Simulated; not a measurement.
# TiO2: band edges, effective masses and transport, part 3 of 4

Aim: where do the bands of TiO2 have their extrema, how heavy are electrons and holes, and what Seebeck coefficient follows?

DFT PBEsol, scalar-relativistic, plane waves, PAW; PAW set soft_1.

So far, gap on the ground-state mesh (eV): step 2 (a first look on a coarse mesh) 2.24; step 3 (relaxing cell and atoms, k-mesh 8×6×8, smearing width 0.02 eV) 2.29.

### 5. Bands over the whole zone

A mesh of 8×6×8 points at fixed density shows where the extrema lie and feeds the interpolation.

input.yaml

```yaml
crystal:
  lattice:
    - [2.9481977401, -6.45597e-05, 0.0001189384]
    - [0.0001042313, 4.7094230264, -0.0273718503]
    - [1.4738186496, 0.2012269036, 7.0552963657]
  atoms:
    - { symbol: Ti, position: [0.6619817146, 0.5144095521, 0.6840493625] }
    - { symbol: Ti, position: [0.3453274116, 0.4863431168, 0.3173579686] }
    - { symbol: Ti, position: [0.0034996985, 0.0003763345, 0.0007036655] }
    - { symbol: O, position: [0.5672015635, 0.8125810858, 0.8736399511] }
    - { symbol: O, position: [0.2280210762, 0.7011938465, 0.5520071829] }
    - { symbol: O, position: [0.9054883545, 0.696602257, 0.1970840396] }
    - { symbol: O, position: [0.1018687286, 0.3041504119, 0.8043232915] }
    - { symbol: O, position: [0.7793245935, 0.2995588225, 0.4494001482] }
    - { symbol: O, position: [0.440137849, 0.1881715831, 0.12776738] }
kpoints:
  mp_grid: { grid: [8, 6, 8] }
  band_path:
    path:
      - [[0.0, 0.0, 0.0], [-0.5218208, 0.0, -0.2609104]]
      - [[-0.4781792, 0.0, -0.7390896], [0.0, 0.0, -0.5], [0.0, 0.0, 0.0], [0.0, -0.5, -0.5], [-0.47966419, -0.5, -0.7398321]]
      - [[-0.52033581, -0.5, -0.2601679], [0.0, -0.5, 0.0], [0.0, 0.0, 0.0]]
      - [[-0.5, -0.5, -0.5], [0.0, 0.0, 0.0], [-0.5, 0.0, -0.5]]
    npoints: 8
hamiltonian:
  xc: pbesol
  pseudopotentials: { kind: paw, paw: { folder: soft_1 }, xc_functional: pbe }
scf:
  occupations: { method: gaussian, width: 0.01 }
  n_extra_bands: 15
output:
  eigenvalues: true
  boltztrap: { nscf_kmesh: [8, 6, 8] }
basis:
  ecutwfc: 600.0
checkpoint:
  read: start.run
  write: ck
  compress: false
  write_wavefunctions: false
  write_every: 100000
```

Started as:

```
$ dft run input.yaml --threads 4 --pin off --max-ram 16384MiB --backend cpu --events-out ev --progress --plain --runs-dir out
```

Numbers of over 12 decimals in the logs are rounded to 6 here.

Output:

```text
Warning: checkpoint.read: basis.xc_grid differs: saved 2, current 1 (points along each axis for each point of the dense box; where the key is left out runs that use forces, runs that use the stress, dielectric runs by a finite field, finite-displacement phonons, runs of phonons.displacement_patterns under a GGA or a meta-GGA, phonons by method: dfpt, dielectric runs by the response, runs on support functions, runs on [...]
[...]
Crystal: 9 atoms, lattice volume = 97.973 Å³
Basis set: ecut = 600 eV, 3243 PW (Γ)
Bands: 51, of which v1, the nominal top of the filled ones, is band 36 counted from 1 (35 counted from 0)
Symmetry: 2 space group operations
[...]
k-points: 114 of 384 (time reversal used)
[...]
SCF iter   2: F=-10799.229444 eV  HF=-10799.229444 eV  |F-HF|=2.35e-9  |Δ(HF+E_count)|=   3.11e-8  Δρ=1.74e-6  dr2=2.68e-9  ethr=1.83e-12  ⟨swp⟩=5.4  Hψ=17158  notcnv=0
SCF 1 converged in 2 iterations: F = -10799.229444 eV  dr2 = 2.68e-9
[...]
NSCF: frozen V_eff on 76 k-points
[...]
SCF converged after 2 iterations
Free energy (F): -10799.229444 eV
[...]
Internal energy: -10799.229444 eV  (E = F + TS)
E sigma→0 (E₀):  -10799.229444 eV
Fermi energy:    9.019001 eV
[...]
--- Band table (eV; the first three rows and the last of 114) ---
  k-point 0: bands = [... 32 lower, 7.4597, 7.5111, 7.6079, 7.8159, 10.1638, 10.5893, 10.7024, 10.8275, ... 11 higher]
  k-point 1: bands = [... 32 lower, 7.4055, 7.4113, 7.5208, 7.8587, 10.1937, 10.6365, 10.6991, 10.7766, ... 11 higher]
  k-point 2: bands = [... 32 lower, 7.2444, 7.2811, 7.3735, 7.8741, 10.2594, 10.6668, 10.6971, 10.7607, ... 11 higher]
  k-point 113: bands = [... 32 lower, 6.5568, 7.1438, 7.1565, 7.3196, 10.3117, 10.4786, 10.9261, 11.3631, ... 11 higher]
```

Elapsed: 34 s, on 4 threads of Arm Neoverse V2, shared host; peak memory 0.92 GiB.

Electronic bands along the path, in eV, zero at the Fermi level of the run; v1 is the highest filled band, c1 the lowest empty one:

| point | v4 | v3 | v2 | v1 | c1 | c2 | c3 | c4 |
| --- | --- | --- | --- | --- | --- | --- | --- | --- |
| Γ | -1.56 | -1.51 | -1.41 | -1.20 | 1.15 | 1.57 | 1.68 | 1.81 |
| halfway | -2.60 | -2.11 | -1.64 | -1.60 | 1.56 | 1.63 | 1.91 | 2.12 |
| C | -2.68 | -2.58 | -2.25 | -2.13 | 1.49 | 1.50 | 2.12 | 2.31 |
| jump to C2 | -2.68 | -2.58 | -2.25 | -2.13 | 1.49 | 1.50 | 2.12 | 2.31 |
| halfway | -2.39 | -2.04 | -1.86 | -1.54 | 1.27 | 1.95 | 2.00 | 2.10 |
| Y2 | -2.03 | -2.02 | -1.43 | -1.31 | 1.31 | 1.53 | 1.70 | 1.87 |
| halfway | -1.77 | -1.74 | -1.65 | -1.15 | 1.24 | 1.65 | 1.68 | 1.74 |
| Γ | -1.56 | -1.51 | -1.41 | -1.20 | 1.15 | 1.57 | 1.68 | 1.81 |
| halfway | -2.19 | -1.82 | -1.79 | -1.35 | 1.29 | 1.45 | 1.73 | 1.78 |
| M2 | -2.05 | -1.87 | -1.83 | -1.37 | 1.21 | 1.45 | 1.58 | 1.75 |
| halfway | -2.64 | -2.08 | -2.06 | -1.65 | 1.69 | 1.77 | 1.94 | 2.03 |
| D | -2.47 | -1.90 | -1.85 | -1.67 | 1.30 | 1.44 | 1.94 | 2.32 |
| jump to D2 | -2.47 | -1.90 | -1.85 | -1.67 | 1.30 | 1.44 | 1.94 | 2.32 |
| halfway | -2.41 | -2.27 | -1.98 | -1.89 | 1.79 | 1.84 | 1.97 | 2.15 |
| A | -2.24 | -2.05 | -2.02 | -1.92 | 1.25 | 1.56 | 1.66 | 1.89 |
| halfway | -1.99 | -1.75 | -1.74 | -1.49 | 1.22 | 1.59 | 1.68 | 1.77 |
| Γ | -1.56 | -1.51 | -1.41 | -1.20 | 1.15 | 1.57 | 1.68 | 1.81 |
| jump to L2 | -2.46 | -1.90 | -1.81 | -1.72 | 1.29 | 1.46 | 1.91 | 2.34 |
| halfway | -2.52 | -2.15 | -1.79 | -1.62 | 1.64 | 1.81 | 1.96 | 2.06 |
| Γ | -1.56 | -1.51 | -1.41 | -1.20 | 1.15 | 1.57 | 1.68 | 1.81 |
| halfway | -2.48 | -2.10 | -1.64 | -1.56 | 1.51 | 1.71 | 1.89 | 2.07 |
| V2 | -2.75 | -2.45 | -2.35 | -2.16 | 1.45 | 1.51 | 2.15 | 2.32 |

On this path the gap is indirect, 2.29 eV, with the valence top between Y2 and Γ and the conduction bottom at Γ. The least direct gap is 2.33 eV.

### 6. Locating the extrema

An extremum need not lie on a mesh point. Small steps around each candidate give slope and curvature, and a Newton step moves towards the true extremum.

input.yaml, the sections that differ from step 5:

```yaml
kpoints:
  mp_grid: { grid: [8, 6, 8] }
output:
  eigenvalues: true
  eigenstates:
    kpoints:
      - [0.25, 0.0, -0.375]
      - [0.276113216, 9.23e-07, -0.361945874]
      - [0.249999428, 0.041713003, -0.373217663]
      - [0.250001053, -0.000242442, -0.312508779]
      - [0.268464428, 0.0294962, -0.364509036]
      - [0.268465236, -0.029494894, -0.367029641]
      - [0.268465577, -0.00017078, -0.321581373]
      - [0.268464087, 0.000172085, -0.409957305]
      [... 30 more points cut here ...]
# crystal, hamiltonian, scf, basis, checkpoint: as in step 5
```

Output:

```text
[...]
Crystal: 9 atoms, lattice volume = 97.973 Å³
Basis set: ecut = 600 eV, 3243 PW (Γ)
Bands: 51, of which v1, the nominal top of the filled ones, is band 36 counted from 1 (35 counted from 0)
Symmetry: 2 space group operations
[...]
k-points: 114 of 384 (time reversal used)
[...]
SCF iter   2: F=-10799.229444 eV  HF=-10799.229444 eV  |F-HF|=2.35e-9  |Δ(HF+E_count)|=   3.11e-8  Δρ=1.74e-6  dr2=2.68e-9  ethr=1.83e-12  ⟨swp⟩=5.4  Hψ=17158  notcnv=0
SCF 1 converged in 2 iterations: F = -10799.229444 eV  dr2 = 2.68e-9
[...]
SCF converged after 2 iterations
Free energy (F): -10799.229444 eV
[...]
Internal energy: -10799.229444 eV  (E = F + TS)
E sigma→0 (E₀):  -10799.229444 eV
Fermi energy:    9.019001 eV
[...]
--- Band table (eV; the first three rows and the last of 114) ---
  k-point 0: bands = [... 32 lower, 7.4597, 7.5111, 7.6079, 7.8159, 10.1638, 10.5893, 10.7024, 10.8275, ... 11 higher]
  k-point 1: bands = [... 32 lower, 7.4055, 7.4113, 7.5208, 7.8587, 10.1937, 10.6365, 10.6991, 10.7766, ... 11 higher]
  k-point 2: bands = [... 32 lower, 7.2444, 7.2811, 7.3735, 7.8741, 10.2594, 10.6668, 10.6971, 10.7607, ... 11 higher]
  k-point 113: bands = [... 32 lower, 6.5568, 7.1438, 7.1565, 7.3196, 10.3117, 10.4786, 10.9261, 11.3631, ... 11 higher]
```

It took 19 s on 4 threads; peak memory 0.92 GiB; 74 s of CPU time.

### 7. Search between mesh points

input.yaml, the sections that differ from step 6:

```yaml
output:
  eigenvalues: true
  eigenstates:
    kpoints:
      - [0.284088004, 0.0, -0.357955998]
      - [0.292792409, 3.08e-07, -0.353604623]
      - [0.284087813, 0.013904334, -0.357361886]
      - [0.284088355, -8.0814e-05, -0.337125591]
      - [0.290242813, 0.009832067, -0.35445901]
      - [0.290243082, -0.009831631, -0.355299212]
      - [0.290243196, -5.6927e-05, -0.340149789]
      - [0.290242699, 5.7362e-05, -0.369608433]
      [... 30 more points cut here ...]
# crystal, kpoints, hamiltonian, scf, basis, checkpoint: as in step 6
```

Output:

```text
[...]
Crystal: 9 atoms, lattice volume = 97.973 Å³
Basis set: ecut = 600 eV, 3243 PW (Γ)
Bands: 51, of which v1, the nominal top of the filled ones, is band 36 counted from 1 (35 counted from 0)
Symmetry: 2 space group operations
[...]
k-points: 114 of 384 (time reversal used)
[...]
--- Band table (eV; the first three rows and the last of 114) ---
  k-point 0: bands = [... 32 lower, 7.4597, 7.5111, 7.6079, 7.8159, 10.1638, 10.5893, 10.7024, 10.8275, ... 11 higher]
  k-point 1: bands = [... 32 lower, 7.4055, 7.4113, 7.5208, 7.8587, 10.1937, 10.6365, 10.6991, 10.7766, ... 11 higher]
  k-point 2: bands = [... 32 lower, 7.2444, 7.2811, 7.3735, 7.8741, 10.2594, 10.6668, 10.6971, 10.7607, ... 11 higher]
  k-point 113: bands = [... 32 lower, 6.5568, 7.1438, 7.1565, 7.3196, 10.3117, 10.4786, 10.9261, 11.3631, ... 11 higher]
[key lines of the parts left out:]
SCF converged after 2 iterations
Free energy (F): -10799.229444 eV
Fermi energy:    9.019001 eV
```

Wall time 19 s (4 threads); peak memory 0.92 GiB; 73 s of CPU time.

### 8. Effective masses

Central differences along 13 directions give the curvature at each extremum. Two step lengths are used, which the caption names.

input.yaml, the sections that differ from step 7:

```yaml
output:
  eigenvalues: true
  eigenstates:
    kpoints:
      - [0.0, 0.0, 0.0]
      - [0.003753762, 1.33e-07, 0.001876524]
      - [-8.2e-08, 0.005996224, 0.00025621]
      - [1.51e-07, -3.4851e-05, 0.008983082]
      - [0.002654252, 0.004240064, 0.001508071]
      - [0.002654369, -0.004239877, 0.001145735]
      - [0.002654418, -2.4549e-05, 0.007678901]
      - [0.002654203, 2.4737e-05, -0.005025095]
      [... 204 more points cut here ...]
# crystal, kpoints, hamiltonian, scf, basis, checkpoint: as in step 7
```

Output:

```text
[...]
Crystal: 9 atoms, lattice volume = 97.973 Å³
Basis set: ecut = 600 eV, 3243 PW (Γ)
Bands: 51, of which v1, the nominal top of the filled ones, is band 36 counted from 1 (35 counted from 0)
Symmetry: 2 space group operations
[...]
k-points: 114 of 384 (time reversal used)
[...]
SCF iter   2: F=-10799.229444 eV  HF=-10799.229444 eV  |F-HF|=2.35e-9  |Δ(HF+E_count)|=   3.11e-8  Δρ=1.74e-6  dr2=2.68e-9  ethr=1.83e-12  ⟨swp⟩=5.4  Hψ=17158  notcnv=0
SCF 1 converged in 2 iterations: F = -10799.229444 eV  dr2 = 2.68e-9
[...]
SCF converged after 2 iterations
Free energy (F): -10799.229444 eV
[...]
Internal energy: -10799.229444 eV  (E = F + TS)
E sigma→0 (E₀):  -10799.229444 eV
Fermi energy:    9.019001 eV
[...]
--- Band table (eV; the first three rows and the last of 114) ---
  k-point 0: bands = [... 32 lower, 7.4597, 7.5111, 7.6079, 7.8159, 10.1638, 10.5893, 10.7024, 10.8275, ... 11 higher]
  k-point 1: bands = [... 32 lower, 7.4055, 7.4113, 7.5208, 7.8587, 10.1937, 10.6365, 10.6991, 10.7766, ... 11 higher]
  k-point 2: bands = [... 32 lower, 7.2444, 7.2811, 7.3735, 7.8741, 10.2594, 10.6668, 10.6971, 10.7607, ... 11 higher]
  k-point 113: bands = [... 32 lower, 6.5568, 7.1438, 7.1565, 7.3196, 10.3117, 10.4786, 10.9261, 11.3631, ... 11 higher]
```

Elapsed: 44 s, on 4 threads; peak memory 1.1 GiB; 2.9 min of CPU time.

Numbers from this step:

```
gap                             : 2.272 eV
least direct gap at the extrema : 2.348 eV
```

Principal masses from central differences at 0.008 and 0.03 1/Å; none where several bands meet, where no mass tensor could be fitted or where the gap at the point is too small for a parabola. Band extrema:

| band | point | k1 | k2 | k3 | valleys in the zone | degeneracy | E - E_VBM (eV) | direct gap there (eV) | m1 (m_e) | m2 (m_e) | m3 (m_e) | DOS mass of one valley (m_e) | conductivity mass (m_e) | non-parabolicity (1/eV) |
| --- | --- | --- | --- | --- | --- | --- | --- | --- | --- | --- | --- | --- | --- | --- |
| conduction | Γ | 0 | 0 | 0 | 1 | 1 | 2.272 | 2.348 | 0.783 | 1.43 | 4.14 | 1.67 | 1.35 | - |
| conduction | M_2 | 0 | -0.5 | -0.5 | 1 | 1 | 2.336 | 2.584 | 0.834 | 1.61 | 3.86 | 1.73 | 1.44 | - |
| conduction | (0.28,0,-0.36) | 0.2808 | 0 | -0.3596 | 2 | 1 | 2.377 | 2.893 | 1.28 | 1.57 | 14.6 | 3.08 | 2.02 | - |
| valence | (0,0.05,0.24) | 0 | 0.0493 | 0.2418 | 2 | 1 | 0 | 2.372 | 0.732 | 1.71 | 2.2 | 1.4 | 1.25 | - |

Cartesian directions of the cell. Directional masses, by row:

| band | point | branch from the edge | offset from the edge (eV) | m along 100 (m_e) | m along 010 (m_e) | m along 001 (m_e) | m along 110 (m_e) | m along 101 (m_e) | m along 011 (m_e) | m along 111 (m_e) |
| --- | --- | --- | --- | --- | --- | --- | --- | --- | --- | --- |
| conduction | Γ | 1 | 0 | 0.784 | 3.82 | 1.47 | 1.3 | 1.02 | 1.78 | 1.25 |
| conduction | M_2 | 1 | 0 | 0.835 | 3.14 | 1.78 | 1.32 | 1.14 | 1.74 | 1.28 |
| conduction | (0.28,0,-0.36) | 1 | 0 | 1.57 | 9.37 | 1.34 | 2.69 | 1.45 | 3.77 | 2.57 |
| valence | (0,0.05,0.24) | 1 | 0 | 2.2 | 1.05 | 1 | 1.42 | 1.38 | 1.7 | 1.84 |

The refined gap is 2.272 eV, 18 meV under the value on the ground-state mesh, which misses an extremum.

[end of part 3 of 4]

[Launcher and loader lines and one remark on files are left out of these logs.]

[Logs are printed without paths, hosts, clocks, repeated set-up lines and the standing remarks that a program may print on its own settings, such as how far it seeks lower states.]

[Hosts, paths, dates, database ids (printed as entryN), source tags and the programs' standing remarks are cut or masked in the printed files.]
